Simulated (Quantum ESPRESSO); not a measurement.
**TbP: energy against a fixed spin moment**

Aim: the energy of TbP as a function of the total spin moment of its primitive cell.

Method: PBE; plane waves with SSSP 1.3 efficiency PBE potentials, no spin-orbit coupling, in Quantum ESPRESSO 7.5.

### 1. Starting point

The structure is cubic, space group Fm-3m (No. 225). Conventional cell: a = 5.688 Å, b = 5.688 Å, c = 5.688 Å, α = 90.00°, β = 90.00°, γ = 90.00°. Nearest to Tb lie 6 P at 2.84 Å. Nearest to P lie 6 Tb at 2.84 Å. Farther neighbours are not listed.

Structure file:

```cif
data_structure
_symmetry_space_group_name_H-M 'P 1'
_symmetry_Int_Tables_number 1
_cell_length_a 4.0220
_cell_length_b 4.0220
_cell_length_c 4.0220
_cell_angle_alpha 60.000
_cell_angle_beta 60.000
_cell_angle_gamma 60.000
_cell_volume 46.01
loop_
_atom_site_label
_atom_site_type_symbol
_atom_site_fract_x
_atom_site_fract_y
_atom_site_fract_z
_atom_site_occupancy
Tb1 Tb 0.00000 0.00000 0.00000 1
P2 P 0.50000 0.50000 0.50000 1
```

The cell comes from the Crystallography Open Database.

### 2. The free run

pw.in

```
&CONTROL
  calculation = 'scf'
  prefix = 'pwscf'
  outdir = './tmp'
  pseudo_dir = './pseudo'
  disk_io = 'nowf'
  tprnfor = .true.
  tstress = .true.
/
&SYSTEM
  ibrav = 0
  nat = 2
  ntyp = 2
  ecutwfc = 50
  ecutrho = 400
  nbnd = 22
  occupations = 'smearing'
  smearing = 'fd'
  degauss = 0.00734986
  nspin = 2
  starting_magnetization(1) = 0.3158
  starting_magnetization(2) = 0
/
&ELECTRONS
  conv_thr = 4d-09
  electron_maxstep = 150
  mixing_beta = 0.3
/
ATOMIC_SPECIES
Tb    158.9254 Tb.paw.z_19.atompaw.wentzcovitch.v1.2.upf
P      30.9738 P.pbe-n-rrkjus_psl.1.0.0.UPF
CELL_PARAMETERS bohr
   0.0000000000    5.3743810984    5.3743810984
   5.3743810984    0.0000000000    5.3743810984
   5.3743810984    5.3743810984    0.0000000000
ATOMIC_POSITIONS crystal
Tb      0.0000000000    0.0000000000    0.0000000000
P       0.5000000000    0.5000000000    0.5000000000
K_POINTS automatic
8 8 8 0 0 0
```

Started as:

```sh
OMP_NUM_THREADS=1 mpirun -n 2 pw.x -nk 2 -in pw.in > pw.out
```

What it wrote:

```text
Program PWSCF v.7.5 starts

     file Tb.paw.z_19.atompaw.wentzcovitch.v1.2.upf: wavefunction(s)  6S 0P 5D 0D 4F 0F renormalized
     Message from routine setup:
     using ibrav=0 with symmetry is DISCOURAGED, use correct ibrav instead

     K-points division:     npool     =       2
     Subspace diagonalization in iterative solution of the eigenvalue problem:

     G-vector sticks info
     --------------------
     sticks:   dense  smooth     PW     G-vecs:    dense   smooth      PW
     Sum        1585     805    241                41703    14841    2445

     Using Slab Decomposition

     bravais-lattice index     =            0
     lattice parameter (alat)  =       7.6005  a.u.
     unit-cell volume          =     310.4669 (a.u.)^3
     number of atoms/cell      =            2
     number of atomic types    =            2
     number of electrons       =        24.00
     number of Kohn-Sham states=           22
     kinetic-energy cutoff     =      50.0000  Ry
     charge density cutoff     =     400.0000  Ry
     scf convergence threshold =      4.0E-09
     mixing beta               =       0.3000
     number of iterations used =            8  plain     mixing
     Exchange-correlation= PBE
                           (   1   4   3   4   0   0   0)

     celldm(1)=   7.600523  celldm(2)=   0.000000  celldm(3)=   0.000000
     celldm(4)=   0.000000  celldm(5)=   0.000000  celldm(6)=   0.000000

     crystal axes: (cart. coord. in units of alat)
               a(1) = (   0.000000   0.707107   0.707107 )
               a(2) = (   0.707107   0.000000   0.707107 )
               a(3) = (   0.707107   0.707107   0.000000 )

     reciprocal axes: (cart. coord. in units 2 pi/alat)
               b(1) = ( -0.707107  0.707107  0.707107 )
               b(2) = (  0.707107 -0.707107  0.707107 )
               b(3) = (  0.707107  0.707107 -0.707107 )

     PseudoPot. # 1 for Tb read from file:
     Tb.paw.z_19.atompaw.wentzcovitch.v1.2.upf
     Pseudo is Projector augmented-wave + core cor, Zval = 19.0
     Generated using ATOMPAW code
     Shape of augmentation charge: BESSEL
     Using radial grid of 1111 points,  8 beta functions with:
                l(1) =   0
                l(2) =   0
                l(3) =   1
                l(4) =   1
                l(5) =   2
                l(6) =   2
                l(7) =   3
                l(8) =   3
     Q(r) pseudized with 0 coefficients

     PseudoPot. # 2 for P  read from file:
     P.pbe-n-rrkjus_psl.1.0.0.UPF
     Pseudo is Ultrasoft + core correction, Zval =  5.0
     Generated using "atomic" code by A. Dal Corso  v.5.1
     Using radial grid of 1147 points,  6 beta functions with:
                l(1) =   0
                l(2) =   0
                l(3) =   1
                l(4) =   1
                l(5) =   2
                l(6) =   2
     Q(r) pseudized with 0 coefficients

     atomic species   valence    mass     pseudopotential
     Tb               19.00   158.92540     Tb( 1.00)
     P                 5.00    30.97380     P ( 1.00)

     Starting magnetic structure
     atomic species   magnetization
     Tb              0.316
     P               0.000

     48 Sym. Ops., with inversion, found

   Cartesian axes

     site n.     atom                  positions (alat units)
         1        Tb     tau(   1) = (   0.0000000   0.0000000   0.0000000  )
         2        P      tau(   2) = (   0.7071068   0.7071068   0.7071068  )

     number of k points=    29  Fermi-Dirac smearing, width (Ry)=  0.0073
                       cart. coord. in units 2pi/alat
        k(    1) = (   0.0000000   0.0000000   0.0000000), wk =   0.0019531
        k(    2) = (   0.0883883   0.0883883  -0.0883883), wk =   0.0156250
        k(    3) = (   0.1767767   0.1767767  -0.1767767), wk =   0.0156250
        k(    4) = (   0.2651650   0.2651650  -0.2651650), wk =   0.0156250
        k(    5) = (  -0.3535534  -0.3535534   0.3535534), wk =   0.0078125
        [... 24 further k-points ...]

     Dense  grid:    41703 G-vectors     FFT dimensions: (  50,  50,  50)

     Smooth grid:    14841 G-vectors     FFT dimensions: (  36,  36,  36)

     Generating pointlists ...
     new r_m :   0.2917 (alat units)  2.2169 (a.u.) for type    1
     new r_m :   0.2917 (alat units)  2.2169 (a.u.) for type    2

     Initial potential from superposition of free atoms

     starting charge      23.9954, renormalised to      24.0000
     Starting wfcs are   36 randomized atomic wfcs
     Checking if some PAW data can be deallocated...

     Self-consistent Calculation

     iteration #  1     ecut=    50.00 Ry     beta= 0.30
     Davidson diagonalization with overlap
     ethr =  1.00E-02,  avg # of iterations =  6.7

     Threshold (ethr) on eigenvalues was too large:
     Diagonalizing with lowered threshold

     Davidson diagonalization with overlap
     ethr =  8.27E-04,  avg # of iterations =  1.9

     total energy              =    -742.97826618 Ry
     estimated scf accuracy    <       0.19591093 Ry

     total magnetization       =     5.96 Bohr mag/cell
     absolute magnetization    =     6.02 Bohr mag/cell

     iteration #  2     ecut=    50.00 Ry     beta= 0.30
     Davidson diagonalization with overlap
     ethr =  8.16E-04,  avg # of iterations =  1.4

     total energy              =    -743.03873367 Ry
     estimated scf accuracy    <       0.10215834 Ry

     total magnetization       =     6.04 Bohr mag/cell
     absolute magnetization    =     6.15 Bohr mag/cell

     iteration #  3     ecut=    50.00 Ry     beta= 0.30
     Davidson diagonalization with overlap
     ethr =  4.26E-04,  avg # of iterations =  2.1

     total energy              =    -743.03672075 Ry
     estimated scf accuracy    <       0.11774785 Ry

     total magnetization       =     5.72 Bohr mag/cell
     absolute magnetization    =     5.77 Bohr mag/cell

     [... further iterations left out ...]

     iteration # 13     ecut=    50.00 Ry     beta= 0.30
     Davidson diagonalization with overlap
     ethr =  1.36E-08,  avg # of iterations =  1.7

     total energy              =    -743.06890886 Ry
     estimated scf accuracy    <       0.00000053 Ry

     total magnetization       =     6.02 Bohr mag/cell
     absolute magnetization    =     6.03 Bohr mag/cell

     iteration # 14     ecut=    50.00 Ry     beta= 0.30
     Davidson diagonalization with overlap
     ethr =  2.21E-09,  avg # of iterations =  3.0

     total energy              =    -743.06890954 Ry
     estimated scf accuracy    <       0.00000006 Ry

     total magnetization       =     6.01 Bohr mag/cell
     absolute magnetization    =     6.03 Bohr mag/cell

     iteration # 15     ecut=    50.00 Ry     beta= 0.30
     Davidson diagonalization with overlap
     ethr =  2.36E-10,  avg # of iterations =  2.6

     total energy              =    -743.06890967 Ry
     estimated scf accuracy    <       0.00000002 Ry

     total magnetization       =     6.01 Bohr mag/cell
     absolute magnetization    =     6.03 Bohr mag/cell

     iteration # 16     ecut=    50.00 Ry     beta= 0.30
     Davidson diagonalization with overlap
     ethr =  9.21E-11,  avg # of iterations =  2.0

     Magnetic moment per site  (integrated on atomic sphere of radius R)
     atom   1 (R=0.292)  charge= 16.3141  magn=  5.9400
     atom   2 (R=0.292)  charge=  4.0918  magn= -0.0017

     End of self-consistent calculation

     [... lines left out ...]
     the Fermi energy is    11.3889 ev

!    total energy              =    -743.06890968 Ry
     estimated scf accuracy    <          1.9E-10 Ry
     smearing contrib. (-TS)   =      -0.01878949 Ry
     internal energy E=F+TS    =    -743.05012020 Ry

     The total energy is F=E-TS. E is the sum of the following terms:
     one-electron contribution =    -138.04286722 Ry
     hartree contribution      =      82.95237880 Ry
     xc contribution           =     -30.24413750 Ry
     ewald contribution        =    -183.91010728 Ry
     one-center paw contrib.   =    -473.80538701 Ry

     total magnetization       =     6.01 Bohr mag/cell
     absolute magnetization    =     6.03 Bohr mag/cell

     convergence has been achieved in  16 iterations

     Forces acting on atoms (cartesian axes, Ry/au):

     atom    1 type  1   force =    -0.00000000   -0.00000000    0.00000000
     atom    2 type  2   force =     0.00000000    0.00000000   -0.00000000

     Total force =     0.000000     Total SCF correction =     0.000000

     Computing stress (Cartesian axis) and pressure

          total   stress  (Ry/bohr**3)                   (kbar)     P=       -9.63
  -0.00006545   0.00000000   0.00000000           -9.63        0.00        0.00
   0.00000000  -0.00006545   0.00000000            0.00       -9.63        0.00
   0.00000000   0.00000000  -0.00006545            0.00        0.00       -9.63

=------------------------------------------------------------------------------=
   JOB DONE.
=------------------------------------------------------------------------------=
```

Elapsed: 84 s, on 2 MPI ranks of Arm Neoverse V1, shared host; peak memory 0.55 GiB.

Spin moment in the atom's sphere by atom:

```tsv
atom	spin moment in the atom's sphere (μB)
Tb1	5.94
P2	0.00
```

Read from the output:

| Item | Value |
| --- | --- |
| smearing term TS | 0.2556 eV |
| pressure | -0.9628 GPa |
| magnetization | 6.015 μB |
| absolute magnetization | 6.025 μB |
| final state | ferromagnetic |

### 3. Moment fixed at 0 μB

The two spin channels are filled to separate Fermi energies, so that the total moment meets the target. Half of the up one less the down one is the slope dE/dM.

Edit pw.in of step 2 so:

```diff
@@ -15,3 +15,3 @@
   ecutrho = 400
-  nbnd = 22
+  nbnd = 23
   occupations = 'smearing'
@@ -20,4 +20,5 @@
   nspin = 2
-  starting_magnetization(1) = 0.3158
+  starting_magnetization(1) = 0.0158
   starting_magnetization(2) = 0
+  tot_magnetization = 0
 /
```

What it wrote:

```text
     [... lines left out ...]
Program PWSCF v.7.5 starts
     [... lines left out ...]
     number of atoms/cell      =            2
     [... lines left out ...]
     number of electrons       =        24.00 (up:  12.00, down:  12.00)
     number of Kohn-Sham states=           23
     kinetic-energy cutoff     =      50.0000  Ry
     charge density cutoff     =     400.0000  Ry
     scf convergence threshold =      4.0E-09
     [... lines left out ...]
     48 Sym. Ops., with inversion, found
     [... lines left out ...]
     number of k points=    29  Fermi-Dirac smearing, width (Ry)=  0.0073
     [... lines left out ...]
     iteration # 23     ecut=    50.00 Ry     beta= 0.30
     [... lines left out ...]
     Magnetic moment per site  (integrated on atomic sphere of radius R)
     atom   1 (R=0.292)  charge= 16.4439  magn= -0.0000
     atom   2 (R=0.292)  charge=  4.0524  magn=  0.0000
     [... lines left out ...]
     the spin up/dw Fermi energies are    10.8291   10.8291 ev
!    total energy              =    -742.67488187 Ry
     estimated scf accuracy    <          4.9E-10 Ry
     smearing contrib. (-TS)   =      -0.05898357 Ry
     [... lines left out ...]
     total magnetization       =     0.00 Bohr mag/cell
     absolute magnetization    =     0.00 Bohr mag/cell
     convergence has been achieved in  23 iterations
     [... lines left out ...]
     Total force =     0.000000     Total SCF correction =     0.000000
     [... lines left out ...]
          total   stress  (Ry/bohr**3)                   (kbar)     P=       -5.06
     [... lines left out ...]
```

Run time: 1.8 min. Hardware: 2 MPI ranks; peak memory 0.55 GiB; 3.7 min of CPU time.

Read from the output:

```
magnetization                                 : 0 μB
absolute magnetization                        : 0 μB
half the difference of the two Fermi energies : 0 meV
largest moment                                : 0 μB
```

### 4. Moment fixed at 0.812 μB

Edit pw.in of step 3 so:

```diff
@@ -20,5 +20,5 @@
   nspin = 2
-  starting_magnetization(1) = 0.0158
+  starting_magnetization(1) = 0.0427
   starting_magnetization(2) = 0
-  tot_magnetization = 0
+  tot_magnetization = 0.812
 /
```

What it wrote:

```text
     [... lines left out ...]
Program PWSCF v.7.5 starts
     [... lines left out ...]
     number of atoms/cell      =            2
     [... lines left out ...]
     number of electrons       =        24.00 (up:  12.41, down:  11.59)
     number of Kohn-Sham states=           23
     kinetic-energy cutoff     =      50.0000  Ry
     charge density cutoff     =     400.0000  Ry
     scf convergence threshold =      4.0E-09
     [... lines left out ...]
     48 Sym. Ops., with inversion, found
     [... lines left out ...]
     number of k points=    29  Fermi-Dirac smearing, width (Ry)=  0.0073
     [... lines left out ...]
     iteration # 28     ecut=    50.00 Ry     beta= 0.30
     [... lines left out ...]
     Magnetic moment per site  (integrated on atomic sphere of radius R)
     atom   1 (R=0.292)  charge= 16.4466  magn=  1.0651
     atom   2 (R=0.292)  charge=  4.0478  magn= -0.1406
     [... lines left out ...]
     the spin up/dw Fermi energies are    10.5163   11.2427 ev
!    total energy              =    -742.68572667 Ry
     estimated scf accuracy    <          6.2E-10 Ry
     smearing contrib. (-TS)   =      -0.05740704 Ry
     [... lines left out ...]
     total magnetization       =     0.81 Bohr mag/cell
     absolute magnetization    =     1.32 Bohr mag/cell
     convergence has been achieved in  28 iterations
     [... lines left out ...]
     Total force =     0.000000     Total SCF correction =     0.000000
     [... lines left out ...]
          total   stress  (Ry/bohr**3)                   (kbar)     P=       -5.42
     [... lines left out ...]
```

Run time: 2.2 min. Hardware: 2 MPI ranks; peak memory 0.55 GiB; 4.4 min of CPU time.

Spin moment in the atom's sphere by atom:

```tsv
atom	spin moment in the atom's sphere (μB)
Tb1	1.07
P2	-0.14
```

Read from the output:

```yaml
magnetization: 0.812 μB
absolute_magnetization: 1.324 μB
half_the_difference_of_the_two_fermi_energies: -363.2 meV
```

### 5. Moment fixed at 1.624 μB

Edit pw.in of step 4 so:

```diff
@@ -15,3 +15,3 @@
   ecutrho = 400
-  nbnd = 23
+  nbnd = 24
   occupations = 'smearing'
@@ -20,5 +20,5 @@
   nspin = 2
-  starting_magnetization(1) = 0.0427
+  starting_magnetization(1) = 0.0855
   starting_magnetization(2) = 0
-  tot_magnetization = 0.812
+  tot_magnetization = 1.624
 /
```

What it wrote:

```text
     [... lines left out ...]
Program PWSCF v.7.5 starts
     [... lines left out ...]
     number of atoms/cell      =            2
     [... lines left out ...]
     number of electrons       =        24.00 (up:  12.81, down:  11.19)
     number of Kohn-Sham states=           24
     kinetic-energy cutoff     =      50.0000  Ry
     charge density cutoff     =     400.0000  Ry
     scf convergence threshold =      4.0E-09
     [... lines left out ...]
     48 Sym. Ops., with inversion, found
     [... lines left out ...]
     number of k points=    29  Fermi-Dirac smearing, width (Ry)=  0.0073
     [... lines left out ...]
     iteration # 21     ecut=    50.00 Ry     beta= 0.30
     [... lines left out ...]
     Magnetic moment per site  (integrated on atomic sphere of radius R)
     atom   1 (R=0.292)  charge= 16.4505  magn=  2.0662
     atom   2 (R=0.292)  charge=  4.0422  magn= -0.2353
     [... lines left out ...]
     the spin up/dw Fermi energies are    10.3487   11.6446 ev
!    total energy              =    -742.72589528 Ry
     estimated scf accuracy    <          2.1E-09 Ry
     smearing contrib. (-TS)   =      -0.04664521 Ry
     [... lines left out ...]
     total magnetization       =     1.62 Bohr mag/cell
     absolute magnetization    =     2.53 Bohr mag/cell
     convergence has been achieved in  21 iterations
     [... lines left out ...]
     Total force =     0.000000     Total SCF correction =     0.000000
     [... lines left out ...]
          total   stress  (Ry/bohr**3)                   (kbar)     P=       -4.48
     [... lines left out ...]
```

The job ended after 1.7 min (2 MPI ranks; peak memory 0.56 GiB).

Read from the output:

- magnetization: 1.624 μB
- absolute magnetization: 2.529 μB
- half the difference of the two Fermi energies: -648 meV
- largest moment: 2.066 μB

(Continued in part 2 of 2.)

[Logs and program files are shortened in this print: banners, set-up blocks, solver, clock and traceback lines can be left out without a mark of their own.]

[Logs are printed without paths, hosts, clocks, repeated set-up lines and the standing remarks that a program may print on its own settings, such as how far it seeks lower states.]

[Hosts, paths, dates, database ids (printed as entryN), source tags and the programs' standing remarks are cut or masked in the printed files.]

[Where a cell is said to come from a database of computed structures, the database is the Materials Project.]
